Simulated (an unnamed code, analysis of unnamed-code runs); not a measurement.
# LiF (Fm-3m): V_F (F centre), q = 0, part 2 of 2

Aim: the structure, spin and electronic states of V_F (F centre) in LiF (Fm-3m) with charge 0. The model is a cell of 54 host atoms with 1 F taken out.

unnamed code; plane-wave PAW DFT, PBE; relaxation and single points of a defect supercell.

So far: The starting structure; Geometry, PBE.

## (3) Single point on the relaxed structure

Level of this step: plane-wave PAW DFT, PBE; single point of a neutral defect supercell on the structure relaxed with PBE (unnamed code).

This run also reports how far each state near the gap is spread, and the spin density at the nuclei.

Input file q0_M1.point/input.yaml:

```yaml
crystal:
  checkpoint: "../q0_M1.relax_smeared.run"
  host: checkpoint
basis:
  ecutwfc: 420
  xc_grid: 2
hamiltonian:
  xc: pbe
kpoints:
  mp_grid: { grid: [1, 1, 1] }
magnetization:
  spin_polarized: true
  initial_magnetization: 1
  spin_locking: { lock_magnetization: hard }
scf:
  occupations: { method: fermi_dirac, width: 0.01 }
  max_iter: 80
output:
  forces: true
  eigenvalues: true
  charged_corrections:
    epsilon: 2.05
    static_epsilon: 11.08
    defect_position: [0.5, 0.5, 0.5]
  eigenstates: { localisation: true }
  populations: true
  efg: {}
  band_densities: [{ bands: [v1, v1] }, { bands: [c1, c1] }]
  write_density: true
  write_potential: true
  volumetric_format: npy
  elf: true
checkpoint:
  read: "../q0_M1.relax_smeared.run"
  write: "../q0_M1.point.run"
  compress: false
  write_wavefunctions: false
  write_every: 100000
```

Command:

```console
$ dft run input.yaml --threads 4 --pin off --max-ram 7536MiB --backend cpu --events-out ev --progress --plain --runs-dir out
```

Numbers of over 12 decimals in the logs are rounded to 6 here.

The log of the run:

```text
[...]
crystal.checkpoint: the structure is that of <dir>, a `relax` run, at its step 4: its result, under pbe at a charge of 0 e; 53 atoms read, 0 with a starting moment; crystal.structure_sha256 for this input is
[...]
Crystal: 53 atoms, lattice volume = 454.235 Å³
Basis set: ecut = 420 eV, 8801 PW (Γ), exchange–correlation on 120×120×120 points (8 copies of the dense FFT grid, shifted against one another)
Bands: 185, of which v1, the nominal top of the filled ones, is band 132 counted from 1 (131 counted from 0)
Symmetry: 1 space group operations
[...]
k-points: 1
[...]
Starting moments: Σ|m| = 1 μB on 53 of 53 sites; this step starts from the density that it was given
[...]
SCF iter   1: F=—  HF=-26623.731405 eV  |F-HF|=—  |Δ(HF+E_count)|=         —  Δρ=1.94e-6 (↑1.91e-6 ↓1.94e-6)  dr2=8.40e-8  dr2_m=2.39e-10  M=1.000 μB ∫|m|=1.013 μB  β_m=0.30  ethr=1.01e-10  ⟨swp⟩=3.5  Hψ=884  notcnv=0
[...]
SCF iter   2: F=-26623.731405 eV  HF=-26623.731405 eV  |F-HF|=1.63e-8  |Δ(HF+E_count)|=   1.60e-8  Δρ=1.53e-6 (↑1.51e-6 ↓1.53e-6)  dr2=5.47e-8  dr2_m=1.44e-10  M=1.000 μB ∫|m|=1.013 μB  ethr=3.19e-11  ⟨swp⟩=5.5  Hψ=1450  notcnv=0
SCF 1 converged in 2 iterations: F = -26623.731405 eV  dr2 = 5.47e-8
[...]
SCF converged after 2 iterations
Magnetization: 1.0000 μB (132.0000 up, 131.0000 down)
Absolute magnetization: 1.0137 μB (∫|ρ↑−ρ↓|, with the PAW one-centre terms)
[...]
Per-site moments (μB) at R_I (Å): [(1.5680330706993016e-5, 0.837283), (0.000120668, 0.837813), (0.000630773, 0.834425), [... 50 left out ...]
Free energy (F): -26623.731405 eV
[...]
Internal energy: -26623.731405 eV  (E = F + TS)
E sigma→0 (E₀):  -26623.731405 eV
Fermi energy:    7.111875 (↑ 8.022629, ↓ 4.237998) eV
[...]
--- Forces (eV/Å), atoms counted from 1 ---
  atom   1  Li    -0.00083400     0.00211323     0.00313713
  atom   2  F     -0.00071677    -0.00104606     0.00129034
  [... 21 atoms left out ...]
  atom  24  F      0.00005178    -0.00243864     0.00304053
  [... 3 atoms left out ...]
  atom  28  Li    -0.00222528     0.00177760    -0.00372081
  [... 3 atoms left out ...]
  atom  32  Li    -0.00480996    -0.00298334    -0.00005113
  [... 1 atom left out ...]
  atom  34  Li    -0.00035372     0.00187421     0.00183787
  [... 4 atoms left out ...]
  atom  39  F      0.00531994    -0.00178017     0.00308529
  [... 3 atoms left out ...]
  atom  43  F      0.00333312    -0.00052281    -0.00084437
  atom  44  Li    -0.00009801     0.00113211     0.00079973
  atom  45  F     -0.00067050    -0.00119961    -0.00021476
  atom  46  Li     0.00097569     0.00364087     0.00066815
  [... 3 atoms left out ...]
  atom  50  Li    -0.00144488    -0.00036831     0.00510015
  [... 3 atoms left out ...]
  max |Σ_I F_I| component: 3.62e-5 eV/Å
--- PAW observables at the nuclei: V_zz in 10²¹ V/m², potentials from the cell's mean, atoms counted from 1 ---
  [... 46 lines on atoms farther from the defect left out ...]
  atom  24  F  V_zz =    +0.297786   η = 0.5873   by run symmetry: allowed
            electrostatic potential = -734.775085 V   contact ρ = 3125.951242 e/Å³   contact ρ_s (e/Å³): all electrons +0.272287, valence +0.294664
  [... 6 lines on atoms farther from the defect left out ...]
  atom  28  Li V_zz =    -0.012801   η = 0.0283   by run symmetry: allowed
[...]
atom  32  Li V_zz =    -0.012381   η = 0.0254   by run symmetry: allowed
[...]
atom  34  Li V_zz =    -0.013162   η = 0.1080   by run symmetry: allowed
[...]
atom  39  F  V_zz =    +0.296080   η = 0.6184   by run symmetry: allowed
[...]
atom  43  F  V_zz =    +0.296511   η = 0.5932   by run symmetry: allowed
[...]
atom  44  Li V_zz =    -0.012082   η = 0.0132   by run symmetry: allowed
[...]
atom  45  F  V_zz =    +0.298166   η = 0.5898   by run symmetry: allowed
[...]
atom  46  Li V_zz =    -0.012508   η = 0.0699   by run symmetry: allowed
[...]
atom  50  Li V_zz =    -0.012033   η = 0.0260   by run symmetry: allowed
[...]
--- Band table (eV) ---
[...]
--- Löwdin populations: 53 sites ---
  site symbol       q [e]    m [muB]
     0     Li      2.2248     0.0021
     1      F      7.7211     0.0002
  [... 21 atoms left out ...]
    23      F      7.7227     0.0090
  [... 3 atoms left out ...]
    27     Li      2.3046     0.1058
  [... 3 atoms left out ...]
    31     Li      2.3045     0.1056
  [... 1 atom left out ...]
    33     Li      2.3043     0.1054
  [... 4 atoms left out ...]
    38      F      7.7227     0.0090
  [... 3 atoms left out ...]
    42      F      7.7227     0.0090
    43     Li      2.3044     0.1055
    44      F      7.7227     0.0090
    45     Li      2.3046     0.1058
  [... 3 atoms left out ...]
    49     Li      2.3046     0.1057
  [... 3 atoms left out ...]
  spilling = 0.006247 (of n_electrons = 263.000000)
--- Band densities, each state counted as filled ---
  window                                       electrons  max residual (eV)  cut levels
  bands: [v1, v1]                    1.000000 + 1.000000             6.0e-5           0
  bands: [c1, c1]                    1.000000 + 1.000000             3.7e-5           0
```

Elapsed: 6.4 s, on 4 threads of AMD EPYC 9R14 (Zen 4), shared host; peak memory 0.84 GiB; 22 s of CPU time.

States next to the filling edge at the first k-point, on the run's own zero (eigenstates.tsv). The participation number counts the atoms that a state is spread over, of 53; bands count from 0.

| spin | band | energy (eV) | occupation | participation | largest share on | share |
| --- | --- | --- | --- | --- | --- | --- |
| down | 125 | 0.454 | 1.00 | 18.0 | F45 | 0.09 |
| down | 126 | 0.454 | 1.00 | 18.7 | F33 | 0.08 |
| down | 127 | 0.454 | 1.00 | 18.4 | F47 | 0.09 |
| down | 128 | 0.575 | 1.00 | 26.8 | F53 | 0.05 |
| down | 129 | 0.575 | 1.00 | 26.8 | F18 | 0.05 |
| down | 130 | 0.575 | 1.00 | 26.6 | F35 | 0.05 |
| down | 131 | 7.890 | 0.00 | 12.2 | Li28 | 0.11 |
| down | 132 | 9.809 | 0.00 | 47.2 | Li1 | 0.04 |
| down | 133 | 10.939 | 0.00 | 38.4 | Li46 | 0.05 |
| down | 134 | 10.940 | 0.00 | 38.9 | Li44 | 0.05 |
| down | 135 | 10.940 | 0.00 | 40.5 | F33 | 0.04 |
| up | 126 | 0.450 | 1.00 | 14.5 | F4 | 0.13 |
| up | 127 | 0.450 | 1.00 | 14.5 | F47 | 0.12 |
| up | 128 | 0.571 | 1.00 | 26.5 | F53 | 0.05 |
| up | 129 | 0.571 | 1.00 | 26.6 | F18 | 0.05 |
| up | 130 | 0.571 | 1.00 | 26.4 | F35 | 0.05 |
| up | 131 | 6.333 | 1.00 | 9.8 | Li28 | 0.13 |
| up | 132 | 9.712 | 0.00 | 48.9 | Li1 | 0.03 |
| up | 133 | 10.770 | 0.00 | 28.6 | Li34 | 0.09 |
| up | 134 | 10.770 | 0.00 | 30.7 | Li46 | 0.07 |
| up | 135 | 10.771 | 0.00 | 30.7 | Li28 | 0.07 |
| up | 136 | 11.094 | 0.00 | 33.4 | F4 | 0.04 |

Under PBE at the zone centre alone, the highest filled state is spin up, spread over 10 of 53 atoms, and the lowest empty one, 1.56 eV above it, is spin down, spread over 12 of 53 atoms.

Löwdin populations of the atoms near the centre, and their excess over far atoms of the same element, which can also hold differences between inequivalent host sites (the log counts sites from 0):

| atom | distance from the centre (Å) | electrons | excess |
| --- | --- | --- | --- |
| Li46 | 2.08 | 2.305 | 0.079 |
| Li44 | 2.08 | 2.304 | 0.079 |
| Li50 | 2.08 | 2.305 | 0.079 |
| Li28 | 2.09 | 2.305 | 0.079 |
| Li32 | 2.09 | 2.304 | 0.079 |
| Li34 | 2.09 | 2.304 | 0.078 |
| F45 | 2.88 | 7.723 | 0.001 |
| F39 | 2.88 | 7.723 | 0.001 |

The atoms' spheres hold 0.18 of the 1 μB, none over 0.02 μB.

Contact couplings A = (2/3) μ0 ge μB gN μN ρs / (2S h), for each element's most abundant magnetic isotope:

| atom | isotope | distance from the centre (Å) | contact spin density (e/Å³) | A (MHz) |
| --- | --- | --- | --- | --- |
| F29 | 19F | 2.88 | 0.273 | 170.0 |
| F26 | 19F | 2.88 | 0.273 | 169.9 |
| F22 | 19F | 2.88 | 0.273 | 169.9 |
| F16 | 19F | 2.89 | 0.273 | 169.9 |
| F45 | 19F | 2.88 | 0.272 | 169.9 |
| F31 | 19F | 2.89 | 0.272 | 169.8 |
| F24 | 19F | 2.88 | 0.272 | 169.8 |
| F12 | 19F | 2.89 | 0.272 | 169.8 |
| F43 | 19F | 2.88 | 0.272 | 169.7 |
| F39 | 19F | 2.88 | 0.272 | 169.6 |

Spin density in the ac plane at fractional y = 0.500, through the centre, with atoms of F within 0.45 Å of it.

Ten even steps from '_' (0.000 e/Å³) to '@' (0.085 e/Å³), each cell a mean:
```
________________________________________________
________________________________________________
________________________________________________
________....__________....______________________
________--::__________..==______________________
________________________________________________
________________..::....________________________
______________..::------::..____________________
____________..::==++**++==--..__________________
____________..::==**##%%##++--..________________
________..____::==##%%@@@@##++--..______________
________--..__..--**%%@@@@@@##==::____==..______
________..::____::==##@@@@@@##++--..__....______
________________..--++##%%%%##**--..____________
__________________..--==**##**++--..____________
____________________..::--======::..____________
________________________..::::::..______________
____________________________....________________
______________________::..____________::..______
______________________..--..__________--..______
________________________________________________
________________________________________________
________________________________________________
________________________________________________
```
Columns run along a (8.6 Å), rows up along c (8.6 Å). Atoms in or near the plane, at fractional coordinates: F at (0.17, 0.17), F at (0.16, 0.50), F at (0.16, 0.83), F at (0.50, 0.17), F at (0.50, 0.83), F at (0.83, 0.17), F at (0.83, 0.50), F at (0.83, 0.83).

Valence density in the ac plane at fractional y = 0.500, through the centre, with atoms of F within 0.45 Å of it. It is the smooth field of the valence electrons, not physical close to the nuclei.

Ten even steps from '0' (0 e/Å³) to '9' (11 e/Å³), each cell a mean:
```
000000000000000000000000
000100000001000000010000
002530000025300000253100
002893000028930000289300
000485000003841000048510
000012000000220000002200
000000000000000000000000
000000000000000000000000
000000000000000000000000
000100000000000000010000
002530000000000000253000
002893000000000000289300
000485000000000000037510
000022000000000000002200
000000000000000000000000
000000000000000000000000
000000000000000000000000
000100000000000000000000
002530000025300000253000
002893000028930000289300
000485000003841000048510
000022000000220000002200
000000000000000000000000
000000000000000000000000
```
Columns run along a (8.6 Å), rows up along c (8.6 Å). Atoms in or near the plane, at fractional coordinates: F at (0.17, 0.17), F at (0.16, 0.50), F at (0.16, 0.83), F at (0.50, 0.17), F at (0.50, 0.83), F at (0.83, 0.17), F at (0.83, 0.50), F at (0.83, 0.83).

Electrostatic potential energy in the ac plane at fractional y = 0.500, through the centre, with atoms of F within 0.45 Å of it. With pseudopotentials it is smooth inside the atoms' cores, unlike the true potential.

Ten even steps from '0' (-39 eV) to '9' (9 eV), each cell a mean:
```
999999999999999999999999
997689999976899999778999
994127999941279999413799
994002999950038999400389
998201799982017999820179
999854899998448999984489
999999999999999999999999
999999999999999999999999
999999999999999999999999
997789999999999999778999
994138999999999999413799
994002999999999999400289
998201799999999999820169
999854899999999999985489
999999999999999999999999
999999999999999999999999
999999999999999999999999
998799999987999999879999
994127999941289999412799
994002999950038999400289
998201799982017999820179
999854899998448999984479
999999999999999999999999
999999999999999999999999
```
Columns run along a (8.6 Å; values clipped at the 3rd and 97th percentile), rows up along c (8.6 Å). Atoms in or near the plane, at fractional coordinates: F at (0.17, 0.17), F at (0.16, 0.50), F at (0.16, 0.83), F at (0.50, 0.17), F at (0.50, 0.83), F at (0.83, 0.17), F at (0.83, 0.50), F at (0.83, 0.83).

From the caveats of place-levels on the PBE run of this state at the zone centre alone, each cut to its opening words:

- charge 0 (1 μB): its only k-point is the zone centre, where a defect's energies can be off by tenths of an eV or more
- charge 0 (1 μB): flagged: stability check not made

## (4) Summary of results

| Quantity | Value |
| --- | --- |
| charge | 0 |
| total moment | 1.00 μB, locked in the input |
| energy gained in the first finished relaxation of this state as set up | 0.32 eV, from the randomly displaced start |
| largest displacement from the ideal sites | 0.05 Å |
| atoms nearest to the centre | Li 2.08, Li 2.08, Li 2.08, Li 2.09, Li 2.09, Li 2.09 Å |
| highest filled state at the first k-point | spin up, spread over 10 of 53 atoms |
| lowest empty state at the first k-point | 1.56 eV above it, spin down, spread over 12 of 53 atoms |
| largest contact hyperfine coupling | 170 MHz (19F, F29) |

What this shows: At charge 0 the cell relaxes by 0.32 eV from its start (a figure that depends in part on that start) in its first finished relaxation; after the last one (PBE) atoms stand up to 0.05 Å from the ideal sites; at the first k-point the highest filled state is spread over 10 of 53 atoms and the lowest empty one lies 1.56 eV above it. place-levels (PBE) holds charge 0 at 1 μB. The energy fell by 0.321 eV from the randomly displaced start; against the sites as typed, Li34 ends farthest off, by 0.05 Å, once the mean shift is taken out. Keep in mind: sampling at the zone centre alone can move energies of charged and open-shell states by tenths of an eV or more in cells of this size; the images are only 8.6 Å apart; PBE makes the gap too small and tends to spread out bound carriers.

[Logs are printed without paths, hosts, clocks, repeated set-up lines and the standing remarks that a program may print on its own settings, such as how far it seeks lower states.]

[Hosts, paths, dates, database ids (printed as entryN), source tags and the programs' standing remarks are cut or masked in the printed files.]

[A defect's name tells the site on which it was built; relaxed atoms can leave that site.]

[For some hosts the program warned that the k-mesh of the response run may be too coarse for force constants and the static dielectric constant; such warnings are not shown here.]
